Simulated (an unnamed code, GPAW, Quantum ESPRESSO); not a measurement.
# Angle-resolved view of monolayer T-HfTe2, part 2 of 7

Wanted: the bands by layer, the work function or ionisation potential, and valence spectra of monolayer T-HfTe2.

What experiments report for this system:
- Band energy, lower Te 5p valence band against Fermi level: -0.57 eV (ARPES; single layer grown by MBE on HOPG; 10 K; Measured in the low-temperature CDW state, relative to the Fermi level rather than the valence band top; passing remark). “Observation of possible excitonic charge density waves and metal-insulator transitions in atomically thin semimetals”, 2024, arxiv:2401.13886.

unnamed code, Quantum ESPRESSO 7.5 and GPAW 26.7.0; DFT, PBEsol, plane-wave PAW, default files, scalar-relativistic (the session's first sound run).

So far, work function, upper face (eV): step 3 (relaxing the atoms) 4.76.

## (4) Bands by layer

The main run: bands along the zone's path, the projected DOS and the planar potential.

input.yaml reads:

```yaml
crystal:
  lattice:
    - [3.8210936723, 0.0, 0.0]
    - [-1.9105468361, 3.3091641904, 0.0]
    - [0.0, 0.0, 18.4782157384]
  atoms:
    - { symbol: Te, position: [0.3333333333, 0.6666666667, 0.5974670632] }
    - { symbol: Hf, position: [0.0, 0.0, 0.5] }
    - { symbol: Te, position: [0.6666666667, 0.3333333333, 0.4025329368] }
kpoints:
  mp_grid: { grid: [12, 12, 1] }
scf:
  occupations: { method: fermi_dirac, width: 0.05 }
  n_extra_bands: 8
hamiltonian:
  xc: pbesol
  pseudopotentials: { kind: paw }
output:
  forces: true
  write_potential: true
  volumetric_format: []
  efg: { contact_densities: true }
  dos:
    projected: true
    de: 0.05
    e_range: [-30, 12]
    method: { smearing: { sigma: 0.15, scheme: gaussian } }
  eigenstates:
    kpoints:
      - [0.33333333, 0.33333333, 0.0]
      - [0.31666667, 0.31666667, 0.0]
      - [0.3, 0.3, 0.0]
      - [0.28333333, 0.28333333, 0.0]
      - [0.26666667, 0.26666667, 0.0]
      - [0.25, 0.25, 0.0]
      # [... 40 more points ...]
      - [0.36666667, 0.26666667, 0.0]
      - [0.35, 0.3, 0.0]
    e_range: [-8.0, 4.0]
    unfold:
      supercell_matrix: [[1, 0, 0], [0, 1, 0], [0, 0, 1]]
      layers:
        axis: 3
        edges: [0.186062, 0.4269, 0.467529, 0.532471, 0.5731, 0.813938]
```

Started as:

```sh
$ dft run input.yaml --threads 4 --pin off --max-ram 12288MiB --backend cpu --events-out ev --progress --plain --runs-dir out
```

Numbers of over 12 decimals in the logs are rounded to 6 here.

Output:

```text
[...]
Te, Hf: output.efg is read without spin–orbit coupling, which moves field gradients at and beside such atoms by some per cent and up to a factor of two; PAW files take it under magnetization.noncollinear and magnetization.spin_orbit
[...]
Crystal: 3 atoms, lattice volume = 233.650 Å³
Basis set: ecut = 420 eV, 4561 PW (Γ), exchange–correlation on 54×54×250 points (8 copies of the dense FFT grid, shifted against one another)
Bands: 37, of which v1, the nominal top of the filled ones, is band 29 counted from 1 (28 counted from 0)
Symmetry: 12 space group operations
[...]
k-points: 19 of 144
[...]
SCF iter   1: F=—  HF=-29403.357994 eV  |F-HF|=—  |Δ(HF+E_count)|=         —  Δρ=1.68e-3  dr2=1.07e-2  ethr=1.77e-3  ⟨swp⟩=8.5  Hψ=3168  notcnv=0  defer=6
[...]
SCF iter   7: F=-29403.356251 eV  HF=-29403.356251 eV  |F-HF|=6.27e-8  |Δ(HF+E_count)|=   5.20e-8  Δρ=3.62e-6  dr2=5.01e-8  ethr=1.72e-10  ⟨swp⟩=18.3  Hψ=5651  notcnv=0
SCF 1 converged in 7 iterations: F = -29403.356251 eV  dr2 = 5.01e-8
[...]
NSCF: frozen V_eff on 48 k-points
WARN: The input density's exchange-correlation potential varies sharply where the density is thin. Do not read a vacuum level from v_tot or v_xc, or from such a field of the output density. On a cell that repeats whose density bears no net charge and no dipole along the vacuum's axis use v_es (v_loc + v_h of the components); under efield.dipole_correction with no amplitude use v_es + v_field, which holds any external [...]
SCF converged after 7 iterations
Free energy (F): -29403.356251 eV
[...]
Internal energy: -29403.350547 eV  (E = F + TS)
E sigma→0 (E₀):  -29403.353399 eV
Entropy (-TS):   -0.005705 eV (-1.902 meV/atom)
Fermi energy:    1.360099 eV
[...]
--- Forces (eV/Å), atoms counted from 1 ---
  atom   1  Te    -0.00000000     0.00000000     0.06243541
  atom   2  Hf     0.00000000     0.00000000     0.00000000
  atom   3  Te     0.00000000    -0.00000000    -0.06243541
  max |Σ_I F_I| component: 6.94e-18 eV/Å
--- PAW observables at the nuclei: V_zz in 10²¹ V/m², potentials from the cell's mean, atoms counted from 1 ---
  atom   1  Te V_zz =    -7.217533   η = 0.0000   by run symmetry: allowed
            electrostatic potential = -8639.286184 V   contact ρ = 1466650.627115 e/Å³
  atom   2  Hf V_zz =   -13.174834   η = 0.0000   by run symmetry: allowed
            electrostatic potential = -14164.705910 V   contact ρ = 7519044.162590 e/Å³
  atom   3  Te V_zz =    -7.217533   η = 0.0000   by run symmetry: allowed
            electrostatic potential = -8639.286184 V   contact ρ = 1466650.627115 e/Å³
--- Band table (eV; the first three rows and the last of 19) ---
  k-point 0: bands = [... 25 lower, -0.4152, -0.2511, 2.1260, 2.1260, 2.2736, 2.4834, 2.4834, 5.3777, ... 4 higher]
  k-point 1: bands = [... 25 lower, -0.3917, 0.1003, 1.1869, 1.6424, 2.2933, 2.8812, 2.9570, 5.2809, ... 4 higher]
  k-point 2: bands = [... 25 lower, -0.3525, -0.1345, 0.3111, 1.1136, 2.0945, 3.1946, 3.4434, 4.8041, ... 4 higher]
  k-point 18: bands = [... 25 lower, -2.4228, -1.2803, -0.8634, -0.8634, 3.2720, 3.5288, 3.5288, 5.5258, ... 4 higher]
```

Elapsed: 7.2 s, on 4 threads of Arm Neoverse V2, shared host; peak memory 0.75 GiB.

Numbers from this step:

```
free energy                                    : -29403.3563 eV
energy at zero smearing                        : -29403.3534 eV
zero of energy                                 : Fermi level
share of occupied states in no projected shell : 0.0055 of the occupied states in the window
DOS at the Fermi level                         : 0.7178 states/eV/cell
```

A(k,E), total over k along the path and E. Zero: Fermi level.

Ten even steps from '_' (0.01 eV⁻¹) to '@' (5.61 eV⁻¹), each cell a mean:
```
__________..----------++@@**--::____________________::..____
______________________==##++..::--::______________::..______
____________________::--__::--..__..----::..____::..________
__________________::--______::::::..____..::----..__________
______________..--::..______......------::::::::____________
__________..--::--++::______..==----............::__________
________::::::====::::------::::--..----..______....________
__..::--..--++--------++##++----==------++++++====++==::..__
****==::++==..::..__::::__..--..__::____....::----==++++****
--==++##==__......--..______..::......____::------==++====--
____::::::--::::::______________::::::----::__________--..__
..--::__..----..__________________..----::____________..--..
**==----====--::__________________..--::::--------------==**
----::--::____..--::__________..--::__::..______________::--
__....____________..----------::________..::________..--::__
__________________________________________..--::----::______
____________________________________________________________
____________________________________________________________
____________________________________________________________
____________________________________________________________
____________________________________________________________
____________________________________________________________
```
Columns: k along the path (Å⁻¹) from 0 to 2.59; rows upwards: E (eV) from -7.7 to 1.19.

A(k,E), top over k along the path and E. Zero: Fermi level.

Ten even steps from '_' (0.00 eV⁻¹) to '@' (1.26 eV⁻¹), each cell a mean:
```
__________......::::::==**==::..____________________....____
______________________++@@**....::..______________::..______
____________________--==__--==..____......______::__________
__________________--==______------..____..::::::____________
______________::==::::______..::..--==----------____________
__________::==----**::______::**++==::....::::::--__________
______..====::++++::::==--==--::--::==++::______::::________
....--==::==**------::==**==::::==----==******++++##++::....
%%%%++--**++..::..__::..__..::____--____..::----==++####%%%%
******@@==__::::..::..________::....::____::------==********
__..--::::==--::::______________::::--==--::..______..--..__
::==::....--==..__________________..--==::..__________..--::
##++======++==::__________________..--::--==++++++++====++##
==----==--____..--::__________..--::..::::______________::==
__..::____________..----------::________::::________..--::__
__________________________________________..--------::______
______________________________________________..____________
____________________________________________________________
____________________________________________________________
____________________________________________________________
____________________________________________________________
____________________________________________________________
```
Columns: k along the path (Å⁻¹) from 0 to 2.59; rows upwards: E (eV) from -7.7 to 1.19.

A(k,E), middle over k along the path and E. Zero: Fermi level.

Ten even steps from '_' (0.00 eV⁻¹) to '@' (1.97 eV⁻¹), each cell a mean:
```
__________::====------++@@++--::____________________::::____
______________________::::::....--::______________::..______
____________________....__....____..----::..____::__________
__________________....______......______..::::::____________
________________..________________........__________________
________________....__________..____________________________
________..____..::....::..::......____..____________________
____....__..::..::::--++**++------::::::::::::::::::::..____
====::..::..________::..__..::______________......::::--====
__..::==::________::..________::..________..::::::----....__
____..__..::....::______________..::..::::..__________..____
__..______::::..__________________..::::________________..__
::......::::--::__________________..::......________......::
..____..______..--::__________..--::__....________________..
__________________..----------::______________________..____
____________________________________________........________
____________________________________________________________
____________________________________________________________
____________________________________________________________
____________________________________________________________
____________________________________________________________
____________________________________________________________
```
Columns: k along the path (Å⁻¹) from 0 to 2.59; rows upwards: E (eV) from -7.7 to 1.19.

Peaks of A(k,E) at the labelled points: for each region the eleven nearest the zero at most, each over 6 % of that point's highest, and the highest may be left out; weight and spread sum the levels within three half widths or 0.3 eV, so near peaks share levels. Peaks of the spectral function, the first 40 of 47 rows:

```csv
point,weight on,E (eV),A (1/eV),weight near the peak,rms spread of levels (eV)
K,total,-4.3,4.188,1,0
K,total,-3.78,8.082,2,0
K,total,-2.64,4.313,1,0
K,total,-2.22,8.112,2,0
K,top,-4.3,1.215,0.291,0
K,top,-3.78,2.167,0.535,0
K,top,-2.64,1.607,0.382,0
K,top,-2.22,2.103,0.514,0
K,middle,-4.3,0.374,0.086,0
K,middle,-3.78,1.218,0.303,0
K,middle,-2.22,2.078,0.521,0
Γ,total,-4.74,3.984,1,0
Γ,total,-1.78,8.68,3,0.077
Γ,total,-1.62,5.623,3,0.077
Γ,total,0.78,9.192,3,0.07
Γ,total,0.9,6.875,5,0.16
Γ,total,1.12,8.86,3,0.099
Γ,top,-4.74,0.952,0.239,0
Γ,top,-1.76,1.475,0.62,0.082
Γ,top,-1.62,1.478,0.62,0.082
Γ,top,0.76,3.047,0.912,0.06
Γ,top,1.1,0.697,0.303,0.102
Γ,middle,-4.74,1.424,0.358,0
Γ,middle,-1.78,2.995,0.828,0.051
Γ,middle,0.92,1.625,1.324,0.108
Γ,middle,1.12,4.106,1.257,0.085
M,total,-5.22,4.001,1,0
M,total,-3.88,4.013,1,0
M,total,-2.72,4.105,1,0
M,total,-2.06,4.591,2,0.104
M,total,-1.86,4.574,2,0.104
M,total,-0.78,4.036,1,0
M,total,-0.1,4.035,1,0
M,top,-5.22,1.069,0.267,0
M,top,-3.88,1.37,0.343,0
M,top,-2.72,0.993,0.241,0
M,top,-2.06,1.103,0.52,0.103
M,top,-1.86,1.282,0.52,0.103
M,top,-0.78,1.315,0.329,0
M,top,-0.1,0.639,0.156,0
```

The DOS has structure finer than the step of the table below, so its rows give means over 0.5 eV, whole bins alone (the curve runs from -14.5 to 4.72 eV). Peaks (eV: height): total -12.47: 49.9; Hf 4f -12.47: 49.7; Te 5p -4.58: 1.27, -3.77: 3.44, -2.67: 2.53, -1.77: 3.42; Hf 5d 1.02: 1.54, 2.33: 1.77, 2.92: 2.80, 3.62: 1.74; Te 5s -10.57: 3.84.

* holds the states left over by the projection beside any projected weight of its own. The DOS by E, zero at the Fermi level; means over each step; 7 of 8 lines; values in states/eV/cell:

```
E (eV)   total    Hf 4f    Te 5p    Hf 5d    Te 5s    Hf 6s   Hf 6p*
 -13.5       0        0        0        0        0        0        0
 -13.0   0.578    0.576   2.2e-4   9.4e-5  0.00169   1.3e-4   1.5e-5
 -12.5    26.7     26.6   0.0106  0.00405   0.0912   0.0183   5.9e-4
 -12.0    1.26    0.729   0.0142  0.00114    0.342    0.167  0.00117
 -11.5   0.835   0.0131   0.0331   0.0125    0.594    0.177  0.00431
 -11.0    2.89   0.0285   0.0751    0.267     2.36    0.147   0.0180
 -10.5    3.58   0.0299   0.0497    0.408     3.02   0.0534   0.0222
 -10.0   0.123  0.00135  0.00142  0.00880    0.109   4.7e-4  0.00104
  -9.5       0        0        0        0        0        0        0
  -9.0       0        0        0        0        0        0        0
  -8.5       0        0        0        0        0        0        0
  -8.0       0        0        0        0        0        0        0
  -7.5       0        0        0        0        0        0        0
  -7.0       0        0        0        0        0        0        0
  -6.5       0        0        0        0        0        0        0
  -6.0       0        0        0        0        0        0        0
  -5.5  0.0634        0   0.0378   0.0136   7.7e-4   0.0108   4.8e-4
  -5.0   0.856   1.1e-4    0.511    0.175   0.0231    0.138  0.00729
  -4.5    1.69   3.9e-4     1.01    0.308    0.104    0.248   0.0155
  -4.0    2.71   5.7e-4     1.92    0.391    0.151    0.192   0.0501
  -3.5    2.12   3.9e-4     1.58    0.423   0.0251   0.0406   0.0457
  -3.0    2.51   9.1e-4     1.69    0.696   0.0446   0.0286   0.0442
  -2.5    3.45   9.4e-4     2.35    0.914   0.0985   0.0337   0.0534
  -2.0    4.24  0.00136     2.90     1.16   0.0917   0.0250   0.0700
  -1.5    3.21  0.00161     2.40    0.654   0.0682   0.0227   0.0616
  -1.0    1.88  0.00134     1.54    0.256   0.0254  0.00983   0.0429
  -0.5   0.805   6.5e-4    0.593    0.187  0.00321  0.00138   0.0190
   0.0   0.801   3.0e-4    0.304    0.452   0.0145   0.0100   0.0195
   0.5    1.37   3.8e-4    0.416    0.888   0.0109  0.00868   0.0422
   1.0    1.71   3.6e-4    0.412     1.22  0.00767  0.00892   0.0584
   1.5    1.51   5.2e-4    0.472    0.961  0.00357   0.0220   0.0521
   2.0    2.18   6.6e-4    0.623     1.42  0.00883   0.0345   0.0926
   2.5    2.26   4.1e-4    0.386     1.72  0.00766   0.0600   0.0863
   3.0    2.78   1.7e-4    0.223     2.19  0.00908    0.265   0.0880
   3.5    2.96   1.4e-4    0.803     1.35   0.0980    0.208    0.499
   4.0    2.34   9.6e-5    0.719    0.906   0.0738    0.161    0.473
```

This run's widths, added to any smearing of the DOS itself: Gaussian 0.15 eV, Lorentzian 0.05 eV plus 0.08 an eV of depth. Table of intensity by binding energy, zero at the Fermi level; values in % of the maximum within 13 eV:

```
binding energy (eV)  21.2 eV  40.8 eV  1486.7 eV  5950 eV
                 -1     1.01     1.07      0.214    0.580
                  0     17.2     20.1      0.902     4.79
                  1     39.9     35.3       2.40     16.6
                  2     95.7     96.4       4.93     33.6
                  3     60.7     61.1       3.29     21.6
                  4     44.9     41.6       2.95     20.4
                  5     17.3     17.2       1.46     7.88
                  6     2.37     2.69      0.838     1.95
                  7     1.12     1.63       1.06     1.89
                  8    0.906     1.76       1.55     2.69
                  9     1.30     2.97       2.60     5.10
                 10     4.91     10.2       5.73     17.3
                 11     9.46     21.6       14.4     38.5
                 12        -     26.8       58.3     63.7
                 13        -     23.3       55.7     55.6
                 14        -     5.20       11.6     12.1
```

Maxima picked by a test of local sharpness, so broad peaks and shoulders can be missing; peaks within 0.45 eV of a curve's cut are left out. Valence peaks, by row:

| photon energy (eV) | binding energy (eV) | height (% of the maximum within 13 eV) | main shell | its share (%) |
| --- | --- | --- | --- | --- |
| 21.2 | 10.7 | 11.94 | Hf 5d | 89.12 |
| 21.2 | 3.75 | 55.21 | Te 5p | 58.27 |
| 21.2 | 1.85 | 100 | Hf 5d | 54.01 |
| 21.2 | 0.15 | 30.27 | Hf 5d | 73.12 |
| 40.8 | 12.5 | 41.72 | Hf 4f | 94.58 |
| 40.8 | 10.75 | 23.89 | Hf 5d | 58.42 |
| 40.8 | 3.75 | 50.77 | Hf 5d | 58.95 |
| 40.8 | 1.85 | 100 | Hf 5d | 70.73 |
| 40.8 | 0.15 | 34.27 | Hf 5d | 84.6 |
| 1487 | 12.5 | 100 | Hf 4f | 99.6 |
| 5950 | 12.5 | 100 | Hf 4f | 95.33 |
| 5950 | 10.8 | 39.56 | Te 5s | 70.28 |
| 5950 | 3.8 | 23.6 | Te 5p | 72.15 |
| 5950 | 1.85 | 35.21 | Te 5p | 68.62 |
| 5950 | 0.2 | 8.789 | Te 5p | 52.97 |

(Part 2 of 7 ends here.)

[Logs are printed without paths, hosts, clocks, repeated set-up lines and the standing remarks that a program may print on its own settings, such as how far it seeks lower states.]

[Hosts, paths, dates, database ids (printed as entryN), source tags and the programs' standing remarks are cut or masked in the printed files.]

[Maps of the electrostatic potential energy from the unnamed code leave out the sawtooth potential of an applied field or a dipole correction, so their vacuum need not be flat; work functions include it.]
